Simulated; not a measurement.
**Y_Al (−1) in a 72-atom cell of AlN (P6_3mc)**

How does the lattice of AlN (P6_3mc) respond to Y_Al at charge −1, and which states lie at the filling edge? The model is a cell of 72 host atoms with 1 Al taken out and 1 Y put in.

Main program and level: unnamed code; plane-wave PAW DFT, r2SCAN; relaxation and single points of a defect supercell at fixed charge in a uniform background.

## (1) The starting structure

The cell holds 72 atoms: 35 Al, 36 N and 1 Y. Its edges and angles: a = 9.320 Å, b = 9.320 Å, c = 9.956 Å, α = 90.0°, β = 90.0°, γ = 120.0°. It derives from AlN (space group P6_3mc). Nearest the centre at fractional (0.444, 0.556, 0.500): Y34 at 0.00 Å, N11 at 1.89 Å, N43 at 1.89 Å, N35 at 1.89 Å, N40 at 1.90 Å, Al9 at 3.07 Å, Al13 at 3.07 Å, Al41 at 3.07 Å. The cell carries charge −1.

As a file:

```xyz
72
Lattice="9.3196 0.0000 0.0000 -4.6598 8.0710 0.0000 0.0000 0.0000 9.9565" Properties=species:S:1:pos:R:3 pbc="T T T"
Al    1.5533    0.8968    2.4852
Al    0.0000    1.7936    4.9743
N     1.5533    0.8968    4.3848
N     0.0000    1.7936    1.8957
Al    1.5533    0.8968    7.4634
Al    0.0000    1.7936    9.9525
N     1.5533    0.8968    9.3631
N     0.0000    1.7936    6.8739
Al    0.0000    3.5871    2.4852
Al   -1.5533    4.4839    4.9743
N     0.0000    3.5871    4.3848
N    -1.5533    4.4839    1.8957
Al    0.0000    3.5871    7.4634
Al   -1.5533    4.4839    9.9525
N     0.0000    3.5871    9.3631
N    -1.5533    4.4839    6.8739
Al   -1.5533    6.2774    2.4852
Al   -3.1065    7.1742    4.9743
N    -1.5533    6.2774    4.3848
N    -3.1065    7.1742    1.8957
Al   -1.5533    6.2774    7.4634
Al   -3.1065    7.1742    9.9525
N    -1.5533    6.2774    9.3631
N    -3.1065    7.1742    6.8739
Al    4.6598    0.8968    2.4852
Al    3.1065    1.7936    4.9743
N     4.6598    0.8968    4.3848
N     3.1065    1.7936    1.8957
Al    4.6598    0.8968    7.4634
Al    3.1065    1.7936    9.9525
N     4.6598    0.8968    9.3631
N     3.1065    1.7936    6.8739
Al    3.1065    3.5871    2.4852
Y     1.5533    4.4839    4.9743
N     3.1065    3.5871    4.3848
N     1.5533    4.4839    1.8957
Al    3.1065    3.5871    7.4634
Al    1.5533    4.4839    9.9525
N     3.1065    3.5871    9.3631
N     1.5533    4.4839    6.8739
Al    1.5533    6.2774    2.4852
Al    0.0000    7.1742    4.9743
N     1.5533    6.2774    4.3848
N     0.0000    7.1742    1.8957
Al    1.5533    6.2774    7.4634
Al    0.0000    7.1742    9.9525
N     1.5533    6.2774    9.3631
N     0.0000    7.1742    6.8739
Al    7.7663    0.8968    2.4852
Al    6.2130    1.7936    4.9743
N     7.7663    0.8968    4.3848
N     6.2130    1.7936    1.8957
Al    7.7663    0.8968    7.4634
Al    6.2130    1.7936    9.9525
N     7.7663    0.8968    9.3631
N     6.2130    1.7936    6.8739
Al    6.2130    3.5871    2.4852
Al    4.6598    4.4839    4.9743
N     6.2130    3.5871    4.3848
N     4.6598    4.4839    1.8957
Al    6.2130    3.5871    7.4634
Al    4.6598    4.4839    9.9525
N     6.2130    3.5871    9.3631
N     4.6598    4.4839    6.8739
Al    4.6598    6.2774    2.4852
Al    3.1065    7.1742    4.9743
N     4.6598    6.2774    4.3848
N     3.1065    7.1742    1.8957
Al    4.6598    6.2774    7.4634
Al    3.1065    7.1742    9.9525
N     4.6598    6.2774    9.3631
N     3.1065    7.1742    6.8739
```

Screening for the image-charge correction: ε∞ = (4.49, 4.49, 4.72), ε0 = (8.15, 8.15, 9.65), computed on the host (DFPT, PBEsol, on the r2SCAN cell), and a cell off the functional's own equilibrium shifts the ionic part.

The cell's shortest repeat is 9.3 Å.

The total moment is held at 1 μB.

## (2) Relaxation, r2SCAN

Random displacements of about 0.05 Å break the site symmetry at the start, so that the relaxation can reach a distorted minimum if there is one. Forces are taken at one point at (¼, ¼, ¼). The cell holds 1 electron more than the neutral one, with a uniform background that keeps it neutral on the whole. The electron count is odd, so at least one spin is unpaired; this run locks the moment at 1 μB.

The input, qm1_M1.relax/input.yaml:

```yaml
crystal:
  lattice:
    - [3.10652185, 3.0e-08, 0.0]
    - [-1.55326095, 2.69032682, 0.0]
    - [0.0, 0.0, 4.97823886]
  atoms:
    - { symbol: Al, position: [0.66666667, 0.33333333, 0.49920333] }
    - { symbol: Al, position: [0.33333333, 0.66666667, 0.99920333] }
    - { symbol: "N", position: [0.66666667, 0.33333333, 0.88079667] }
    - { symbol: "N", position: [0.33333333, 0.66666667, 0.38079667] }
  supercell: [3, 3, 2]
  defects: [{ substitution: { at: 33, symbol: "Y" } }]
total_charge: -1
basis:
  ecutwfc: 500
  xc_grid: 2
hamiltonian:
  xc: r2scan
  pseudopotentials: { kind: paw, paw: { folder: soft_1 } }
kpoints:
  mp_grid: { grid: [1, 1, 1], shift: [0.25, 0.25, 0.25] }
magnetization:
  spin_polarized: true
  initial_magnetization: 1
  spin_locking: { lock_magnetization: hard }
scf:
  occupations: { method: fixed }
  max_iter: 60
output:
  forces: true
  charged_corrections: { epsilon: [4.49, 4.49, 4.72], static_epsilon: [8.15, 8.15, 9.65] }
relax:
  f_tol: 0.02
  max_steps: 80
  random_displacement: { amplitude: 0.05, seed: 880 }
checkpoint:
  write: "../qm1_M1.relax.run"
  compress: false
  write_wavefunctions: true
  write_every: 100000
```

Command:

```
$ dft run input.yaml --threads 4 --pin off --max-ram 7536MiB --backend cpu --events-out ev --progress --plain --runs-dir out
```

Numbers of over 12 decimals in the logs are rounded to 6 here.

Log:

```text
[... repeated set-up lines and file paths are left out, and long positions are rounded to six places ...]
Warning: This run holds its total moment fixed (magnetization.spin_locking.lock_magnetization: hard) and mixes its density by anderson or broyden (scf.mixing.algorithm, typed or taken by auto). [...]
Engine: dft, aarch64-unknown-linux-gnu
Pseudopotentials: kind: paw
Pseudopotential: Al, paw, valence charge 3, recommended cutoff 500 eV (meta_gga), soft_1/Al.paw
Pseudopotential: N, paw, valence charge 5, recommended cutoff 500 eV (meta_gga), soft_1/N.paw
Pseudopotential: Y, paw, valence charge 11, recommended cutoff 500 eV (meta_gga), soft_1/Y.paw
Functional definition: r2SCAN
  parameter k0 = 0.174
  parameter k1 = 0.065
  parameter a1 = 4.9479
  exchange = r2scan_x(k0 = k0, k1 = k1, a1 = a1)
  correlation = r2scan_c
Crystal: 72 atoms, lattice volume = 748.907 Å³
Basis set: ecut = 500 eV, 18913 PW (Γ), exchange–correlation on 144×144×150 points (8 copies of the dense FFT grid, shifted against one another)
Bands: 221, of which v1, the nominal top of the filled ones, is band 149 counted from 1 (148 counted from 0)
Symmetry: 1 space group operations
k-points: 1
Non-local potential: Al, projectors of the file, l = 0: 2, l = 1: 2, l = 2: 1
Non-local potential: N, projectors of the file, l = 0: 2, l = 1: 2, l = 2: 1
Non-local potential: Y, projectors of the file, l = 0: 3, l = 1: 2, l = 2: 2, l = 3: 1
PAW form: soft (Blöchl's): semilocal exchange-correlation on the pseudo side does not see the compensation charge
PAW frozen core: Al, regenerated for the run's functional (the file was generated under x = pbe(κ = 0.804, μ = 0.219515), c = pbe(β = 0.066725))
PAW frozen core: N, regenerated for the run's functional (the file was generated under x = pbe(κ = 0.804, μ = 0.219515), c = pbe(β = 0.066725))
PAW frozen core: Y, regenerated for the run's functional (the file was generated under x = pbe(κ = 0.804, μ = 0.219515), c = pbe(β = 0.066725))
PAW one-centre angular grid: Al, 302 points (default); XC on 160 Gauss nodes
PAW one-centre angular grid: N, 302 points (default); XC on 160 Gauss nodes
PAW one-centre angular grid: Y, 590 points (default); XC on 160 Gauss nodes
Initial density: superposition of atomic densities (chi_scale 0.1, normalization cell, long waves kept (reshape's long-wave potential 0.25 eV rms))
Starting moments: Σ|m| = 1 μB on 72 of 72 sites
Initial wavefunctions: pseudopotential atomic-orbital guess
Functional: x = r2scan, c = r2scan; τ floored in thin density (d = 2e-4 eV/Å³)
SCF iter   1: F=—  HF=-36765.466912 eV  |F-HF|=—  |Δ(HF+E_count)|=         —  Δρ=6.66e-2 (↑6.66e-2 ↓6.63e-2)  dr2=1.82e2  dr2_τ=5.01e0  dr2_m=1.44e-1  M=1.000 μB ∫|m|=1.008 μB  β_m=1.20  ethr=3.10e-3  ⟨swp⟩=5.0  Hψ=1434  notcnv=0  defer=136
preconditioner: auto → Resta (q_TF=auto, 2.339 Å⁻¹)  ε∞=3.4  [insulator: Δε(μ)=0.046 eV  Ē_g=14.996 eV  n_scr=162 (ndim 8)  ℏωp=23.1 eV  f_vac=0.000  ε∞_Penn≈3.4]
spin=Collinear: Resta preconditioning applied to the charge; magnetization (m = ρ↑ − ρ↓) channel mixes plain (no charge-response kernel on spin).
SCF iter   2: F=—  HF=-36730.289492 eV  |F-HF|=—  |Δ(HF+E_count)|=    3.52e1  Δρ=3.55e-2 (↑3.48e-2 ↓3.55e-2)  dr2=5.24e1  dr2_τ=3.68e-1  dr2_m=4.36e-2  M=1.000 μB ∫|m|=1.077 μB  β_m=1.20  ethr=3.10e-3  ⟨swp⟩=3.0  Hψ=776  notcnv=0  defer=135  κ⁻¹=1.0e0(r=1)
SCF iter   3: F=—  HF=-36724.614848 eV  |F-HF|=—  |Δ(HF+E_count)|=    5.67e0  Δρ=1.75e-2 (↑1.75e-2 ↓1.74e-2)  dr2=5.54e0  dr2_τ=6.47e-2  dr2_m=2.36e-2  M=1.000 μB ∫|m|=1.151 μB  β_m=1.20  ethr=3.10e-3  ⟨swp⟩=4.0  Hψ=1095  notcnv=0  defer=135  κ⁻¹=7.1e-2(r=2)
SCF iter   4: F=—  HF=-36725.326684 eV  |F-HF|=—  |Δ(HF+E_count)|=   7.12e-1  Δρ=1.20e-2 (↑1.20e-2 ↓1.20e-2)  dr2=2.26e0  dr2_τ=3.14e-2  dr2_m=3.53e-3  M=1.000 μB ∫|m|=1.148 μB  β_m=1.20  ethr=1.86e-3  ⟨swp⟩=2.0  Hψ=468  notcnv=0  defer=137  κ⁻¹=6.2e-3(r=3)
SCF iter   5: F=—  HF=-36725.486501 eV  |F-HF|=—  |Δ(HF+E_count)|=   1.60e-1  Δρ=2.98e-3 (↑2.83e-3 ↓2.98e-3)  dr2=2.67e-1  dr2_τ=2.35e-3  dr2_m=4.42e-3  M=1.000 μB ∫|m|=1.172 μB  β_m=1.20  ethr=7.61e-4  ⟨swp⟩=4.5  Hψ=628  notcnv=0  defer=140  κ⁻¹=9.9e-4(r=4)
SCF iter   6: F=—  HF=-36725.545477 eV  |F-HF|=—  |Δ(HF+E_count)|=   5.90e-2  Δρ=1.31e-3 (↑1.31e-3 ↓1.26e-3)  dr2=8.09e-2  dr2_τ=4.52e-4  dr2_m=4.85e-4  M=1.000 μB ∫|m|=1.110 μB  β_m=1.20  ethr=8.98e-5  ⟨swp⟩=4.0  Hψ=611  notcnv=0  defer=141  κ⁻¹=4.3e-4(r=5)
SCF iter   7: F=—  HF=-36725.545632 eV  |F-HF|=—  |Δ(HF+E_count)|=   1.55e-4  Δρ=7.12e-4 (↑5.57e-4 ↓7.12e-4)  dr2=1.14e-2  dr2_τ=1.02e-4  dr2_m=3.99e-4  M=1.000 μB ∫|m|=1.105 μB  β_m=1.20  ethr=2.73e-5  ⟨swp⟩=4.0  Hψ=756  notcnv=0  defer=141  κ⁻¹=1.6e-4(r=6)
SCF iter   8: F=—  HF=-36725.549570 eV  |F-HF|=—  |Δ(HF+E_count)|=   3.94e-3  Δρ=4.12e-4 (↑4.12e-4 ↓3.54e-4)  dr2=7.76e-3  dr2_τ=3.63e-5  dr2_m=2.44e-4  M=1.000 μB ∫|m|=1.113 μB  β_m=1.20  ethr=3.83e-6  ⟨swp⟩=3.5  Hψ=536  notcnv=0  defer=141  κ⁻¹=3.1e-5(r=7)
SCF iter   9: F=—  HF=-36725.549337 eV  |F-HF|=—  |Δ(HF+E_count)|=   2.33e-4  Δρ=3.36e-4 (↑3.36e-4 ↓3.05e-4)  dr2=4.43e-3  dr2_τ=2.61e-5  dr2_m=6.81e-5  M=1.000 μB ∫|m|=1.114 μB  β_m=1.20  ethr=2.61e-6  ⟨swp⟩=3.0  Hψ=599  notcnv=0  defer=141  κ⁻¹=3.8e-6(r=8)
SCF iter  10: F=—  HF=-36725.549278 eV  |F-HF|=—  |Δ(HF+E_count)|=   5.93e-5  Δρ=1.94e-4 (↑1.94e-4 ↓1.90e-4)  dr2=6.92e-4  dr2_τ=1.01e-5  dr2_m=1.04e-5  M=1.000 μB ∫|m|=1.114 μB  β_m=1.20  ethr=1.49e-6  ⟨swp⟩=3.0  Hψ=636  notcnv=0  defer=141  κ⁻¹=2.7e-6(r=8)
SCF iter  11: F=—  HF=-36725.549431 eV  |F-HF|=—  |Δ(HF+E_count)|=   1.53e-4  Δρ=1.02e-4 (↑1.02e-4 ↓9.57e-5)  dr2=2.35e-4  dr2_τ=2.42e-6  dr2_m=4.78e-6  M=1.000 μB ∫|m|=1.115 μB  β_m=1.20  ethr=2.33e-7  ⟨swp⟩=2.0  Hψ=527  notcnv=0  defer=141  κ⁻¹=2.7e-5(r=8)
SCF iter  12: F=—  HF=-36725.549498 eV  |F-HF|=—  |Δ(HF+E_count)|=   6.75e-5  Δρ=3.73e-5 (↑3.73e-5 ↓3.05e-5)  dr2=4.24e-5  dr2_τ=2.61e-7  dr2_m=1.29e-6  M=1.000 μB ∫|m|=1.115 μB  β_m=1.20  ethr=7.91e-8  ⟨swp⟩=2.5  Hψ=599  notcnv=0  defer=141  κ⁻¹=1.2e-5(r=8)
SCF iter  13: F=—  HF=-36725.549508 eV  |F-HF|=—  |Δ(HF+E_count)|=   9.99e-6  Δρ=1.97e-5 (↑1.97e-5 ↓1.46e-5)  dr2=1.26e-5  dr2_τ=7.54e-8  dr2_m=3.72e-7  M=1.000 μB ∫|m|=1.115 μB  β_m=1.20  ethr=1.43e-8  ⟨swp⟩=2.5  Hψ=561  notcnv=0  defer=141  κ⁻¹=2.6e-5(r=8)
SCF iter  14: F=—  HF=-36725.549511 eV  |F-HF|=—  |Δ(HF+E_count)|=   2.43e-6  Δρ=1.15e-5 (↑1.15e-5 ↓7.92e-6)  dr2=3.33e-6  dr2_τ=2.59e-8  dr2_m=1.41e-7  M=1.000 μB ∫|m|=1.114 μB  β_m=1.20  ethr=3.37e-9  ⟨swp⟩=4.0  Hψ=1040  notcnv=0  κ⁻¹=1.5e-5(r=8)
[...]
SCF iter   4: F=—  HF=-36731.844659 eV  |F-HF|=—  |Δ(HF+E_count)|=   3.47e-5  Δρ=5.92e-5 (↑5.92e-5 ↓5.92e-5)  dr2=7.47e-5  dr2_τ=6.84e-7  dr2_m=2.37e-7  M=1.000 μB ∫|m|=1.085 μB  β_m=1.20  ethr=2.01e-7  ⟨swp⟩=2.0  Hψ=536  notcnv=0  defer=129  κ⁻¹=3.5e-3(r=3)
SCF iter   5: F=—  HF=-36731.844101 eV  |F-HF|=—  |Δ(HF+E_count)|=   5.58e-4  Δρ=2.48e-5 (↑2.39e-5 ↓2.48e-5)  dr2=1.20e-5  dr2_τ=1.14e-7  dr2_m=1.07e-7  M=1.000 μB ∫|m|=1.085 μB  β_m=1.20  ethr=2.51e-8  ⟨swp⟩=2.0  Hψ=607  notcnv=0  defer=129  κ⁻¹=4.2e-4(r=4)
SCF iter   6: F=—  HF=-36731.844104 eV  |F-HF|=—  |Δ(HF+E_count)|=   3.21e-6  Δρ=1.00e-5 (↑9.96e-6 ↓1.00e-5)  dr2=1.92e-6  dr2_τ=2.18e-8  dr2_m=1.66e-8  M=1.000 μB ∫|m|=1.085 μB  β_m=1.20  ethr=4.03e-9  ⟨swp⟩=2.5  Hψ=609  notcnv=0  defer=129  κ⁻¹=1.1e-4(r=5)
SCF iter   7: F=—  HF=-36731.844105 eV  |F-HF|=—  |Δ(HF+E_count)|=   8.30e-7  Δρ=4.11e-6 (↑3.94e-6 ↓4.11e-6)  dr2=2.84e-7  dr2_τ=4.06e-9  dr2_m=5.63e-9  M=1.000 μB ∫|m|=1.085 μB  β_m=1.20  ethr=6.46e-10  ⟨swp⟩=2.0  Hψ=569  notcnv=0  defer=129  κ⁻¹=3.7e-5(r=6)
SCF iter   8: F=—  HF=-36731.844105 eV  |F-HF|=—  |Δ(HF+E_count)|=   1.95e-7  Δρ=2.03e-6 (↑2.03e-6 ↓1.99e-6)  dr2=6.10e-8  dr2_τ=8.44e-10  dr2_m=5.38e-10  M=1.000 μB ∫|m|=1.085 μB  β_m=1.20  ethr=3.37e-11  ⟨swp⟩=3.5  Hψ=1045  notcnv=0  κ⁻¹=4.1e-6(r=7)
SCF iter   9: F=-36731.844105 eV  HF=-36731.844105 eV  |F-HF|=1.21e-8  |Δ(HF+E_count)|=   3.50e-8  Δρ=9.14e-7 (↑9.11e-7 ↓9.14e-7)  dr2=1.21e-8  dr2_τ=2.05e-10  dr2_m=1.71e-10  M=1.000 μB ∫|m|=1.085 μB  ethr=2.05e-11  ⟨swp⟩=3.0  Hψ=1042  notcnv=0
SCF 11 converged in 9 iterations: F = -36731.844105 eV  dr2 = 1.21e-8
relax step  11: F+E_penalty+E_count = -36731.84410541 eV  Δ(F+E_penalty+E_count) = -5.607e-4 eV  max|allowed force component| = 7.393e-3 eV/Å  Δτ_max = 0.0065 Å  (9 SCF iters, accepted)
NSCF: frozen V_eff on 1 k-points
the band table was solved once a step of the walk had ended and its energy, with any forces and stress, was formed, with the checks that follow a solve (2376 applications of the Hamiltonian). They found nothing against the state; [...]
iter 1 solved again at ethr=4.11e-12 eV; its pass at ethr=3.10e-3 eV (dr2=1.22e-8 eV) is discarded
SCF iter   1: F=—  HF=-36731.844105 eV  |F-HF|=—  |Δ(HF+E_count)|=         —  Δρ=9.14e-7 (↑9.11e-7 ↓9.14e-7)  dr2=1.21e-8  dr2_τ=2.05e-10  dr2_m=1.71e-10  M=1.000 μB ∫|m|=1.085 μB  β_m=1.20  ethr=4.11e-12  ⟨swp⟩=1.0  Hψ=1234  notcnv=0
SCF iter   2: F=-36731.844105 eV  HF=-36731.844105 eV  |F-HF|=7.23e-9  |Δ(HF+E_count)|=   6.24e-9  Δρ=6.74e-7 (↑6.74e-7 ↓6.71e-7)  dr2=7.10e-9  dr2_τ=9.34e-11  dr2_m=9.78e-12  M=1.000 μB ∫|m|=1.085 μB  ethr=4.09e-12  ⟨swp⟩=2.5  Hψ=748  notcnv=0
SCF 12 converged in 2 iterations: F = -36731.844105 eV  dr2 = 7.10e-9
NSCF: frozen V_eff on 1 k-points
the band table was solved once a step of the walk had ended and its energy, with any forces and stress, was formed, with the checks that follow a solve (1583 applications of the Hamiltonian). They found nothing against the state; [...]
SCF converged after 2 iterations
Stability not checked: this state was not tested for a lower state beside it, because the mixer in use, unlike msr1, does not test its closes by its own steps (another_mixer; see scf.mixing.algorithm and scf.lower_state_search)
Magnetization: 1.0000 μB (149.0000 up, 148.0000 down)
Absolute magnetization: 1.0880 μB (∫|ρ↑−ρ↓|, with the PAW one-centre terms)
Spin contamination: 0.0029 ħ² per cell (⟨S²⟩ above its minimum at these occupations)
Per-site moments (μB) at R_I (Å): [(0.000741451, 0.770202), (0.016294, 0.769567), (0.042969, 0.761543), [... 69 left out ...]
Free energy (F): -36731.844105 eV
Harris-Foulkes:  -36731.844105 eV  (|F-HF|=7.23e-9)
Internal energy: -36731.844105 eV  (E = F + TS)
E sigma→0 (E₀):  -36731.844105 eV
Fermi energy:    11.550966 (↑ 11.550966, ↓ 7.548772) eV
--- Per-component energies (eV) ---
  E_band       = 365.209779
  E_kinetic    = 6014.425812
  E_local      = -8196.433631  (includes V_loc(G=0)·N_el)
  E_nonlocal   = 1593.670432
  E_hartree    = 3052.214483
  E_xc         = -3624.561986
  E_vxc        = -4469.560402  (∫ρ·V_xc dr)
  E_paw        = -24139.874412  (= ΣΔE_a)
  E_vpaw       = -920.184357  (= ΣTr[D̂ρ^β])
  E_aug_tail   = 0.000325  (compensation charges beyond the density's cutoff)
  E_vtau       = 238.862983  (kinetic-family band-sum trace: ∫τ·v_τ [+ j·A + Jᵃ·Aᵃ] dr)
  E_ewald      = -11427.963059
  E_core_change = -3.322069  (= ΣΔE_core)
  E_smearing   = -0.000000  (= −TS)
  E_closure    = -0.000000  (closes the sum)
  E_deformation_potential = -17.618895  (in the stress; not in F)
  Σ components = -36731.844105   (vs F -36731.844105, Δ=0.00e0)
--- Forces (eV/Å), atoms counted from 1 ---
  atom   1  Al     0.00028123    -0.00176241     0.00392299
  atom   2  Al     0.00382323     0.00038678    -0.00187894
  [... 6 atoms left out ...]
  atom   9  Al     0.00179852     0.00162295     0.00224772
  [... 1 atom left out ...]
  atom  11  N      0.00090760     0.00195112    -0.00195565
  [... 1 atom left out ...]
  atom  13  Al    -0.00238599    -0.00054950     0.00371729
  [... 20 atoms left out ...]
  atom  34  Y     -0.00639456     0.00126436     0.00120927
  atom  35  N      0.00169934     0.00185035    -0.00694522
  [... 1 atom left out ...]
  atom  37  Al    -0.00017346    -0.00270674     0.00344329
  [... 2 atoms left out ...]
  atom  40  N     -0.00004530     0.00289621    -0.00294034
  atom  41  Al    -0.00010917    -0.00235741     0.00242258
  [... 1 atom left out ...]
  atom  43  N      0.00181729     0.00282077    -0.00369995
  [... 1 atom left out ...]
  atom  45  Al    -0.00040811     0.00368191     0.00523437
  [... 27 atoms left out ...]
  max |Σ_I F_I| component: 3.17e-2 eV/Å
--- Charged-cell corrections in eV (Makov–Payne, q = -1.000 e, ε = [8.150, 8.150, 9.650]) ---
  F (periodic)     = -36731.844105  (uncorrected; the corrections below are reported, never added to it)
  E_corr1          = +0.262777  (monopole, q²α_M/2ε̄L, of the cell on which ε is isotropic)
  F Makov-Payne    = -36731.581328  (F + E_corr1; no measured alignment; for a localised charge, not one spread in a band: unchecked)
  no potential alignment in this run, which stands beside a crystal: run the host's input off dft write-host-input, and read the two finished runs by dft place-levels (neither reads a slab, a wire or a sheet, whose cell leaves a vacuum)
--- Band table (eV) ---
  k-point 0 ↑: bands = ["-32.9149", "-12.9295", "-12.8379", "-12.7352", [... 213 left out ...] "18.0956", "18.1643", "18.3423", "18.4022"]
  k-point 0 ↓: bands = ["-32.8084", "-12.8511", "-12.7632", "-12.5202", [... 213 left out ...] "18.1131", "18.2076", "18.3624", "18.4395"]
--- Relaxed structure (11 steps of the walk, 8 accepted, 0 SCFs on fresh bases) ---
  F+E_penalty+E_count = -36731.84410541 eV   max|allowed force component| = 7.393e-3 eV/Å
  atoms:
    - { symbol: Al, position: [0.221174, 0.108935, 0.247519] }
    - { symbol: Al, position: [0.122804, 0.227558, 0.502831] }
    [... 6 atoms left out ...]
    - { symbol: Al, position: [0.215491, 0.442345, 0.241881] }
    [... 1 atom left out ...]
    - { symbol: N, position: [0.190358, 0.433636, 0.424725] }
    [... 1 atom left out ...]
    - { symbol: Al, position: [0.220688, 0.441650, 0.756742] }
    [... 20 atoms left out ...]
    - { symbol: Y, position: [0.441907, 0.550012, 0.495722] }
    - { symbol: N, position: [0.576153, 0.433031, 0.424433] }
    [... 1 atom left out ...]
    - { symbol: Al, position: [0.554395, 0.441613, 0.756787] }
    [... 2 atoms left out ...]
    - { symbol: N, position: [0.446117, 0.558214, 0.719697] }
    - { symbol: Al, position: [0.559940, 0.786538, 0.246360] }
    [... 1 atom left out ...]
    - { symbol: N, position: [0.572887, 0.812851, 0.431028] }
    [... 1 atom left out ...]
    - { symbol: Al, position: [0.557375, 0.781265, 0.757763] }
    [... 27 atoms left out ...]
```

Elapsed: 6.9 min, on 4 threads of Arm Neoverse V1, shared host; peak memory 2.7 GiB.

Relaxation path:

```csv
step,energy less that of the first step (eV),largest force component (eV/Å)
1,0.0000,9.7969
2,-4.5939,2.7131
3,-5.9935,0.7117
4,-5.9573,1.1084
5,-6.2154,0.4875
6,-6.1232,1.3537
7,-6.2824,0.2076
8,-6.2917,0.1586
9,-6.2940,0.0430
10,-6.2854,0.1690
11,-6.2946,0.0074
```

Relaxation steps 4, 6, 10 were tried and not accepted.

The atoms that moved most (Å, from the sites as typed, ahead of the random displacement, the mean shift of all atoms taken out):

```csv
atom,dx,dy,dz,length
N35,0.245,-0.096,-0.160,0.308
N11,-0.247,-0.091,-0.157,0.306
N43,-0.002,0.279,-0.094,0.295
N40,0.003,0.018,0.291,0.291
Al33,0.055,-0.023,-0.080,0.100
Al2,0.084,0.039,0.031,0.098
Al26,-0.084,0.037,0.029,0.097
Al9,-0.053,-0.021,-0.078,0.096
```

The largest force component ends at 0.0074 eV/Å, within the tolerance of 0.02 eV/Å. The energy fell by 6.29 eV, counted from the randomly displaced start.

Neighbours of Y34 at the end:

```csv
atom,distance (Å)
N35,2.150
N11,2.152
N43,2.217
N40,2.231
Al26,2.990
Al2,2.990
N36,2.999
Al9,3.119
Al33,3.121
Al41,3.132
Al58,3.143
Al10,3.147
Al37,3.152
Al13,3.153
```

(Continued in part 2 of 2.)

[Logs are printed without paths, hosts, clocks, repeated set-up lines and the standing remarks that a program may print on its own settings, such as how far it seeks lower states.]

[Hosts, paths, dates, database ids (printed as entryN), source tags and the programs' standing remarks are cut or masked in the printed files.]

[A defect's name tells the site on which it was built; relaxed atoms can leave that site.]

[For some hosts the program warned that the k-mesh of the response run may be too coarse for force constants and the static dielectric constant; such warnings are not shown here.]
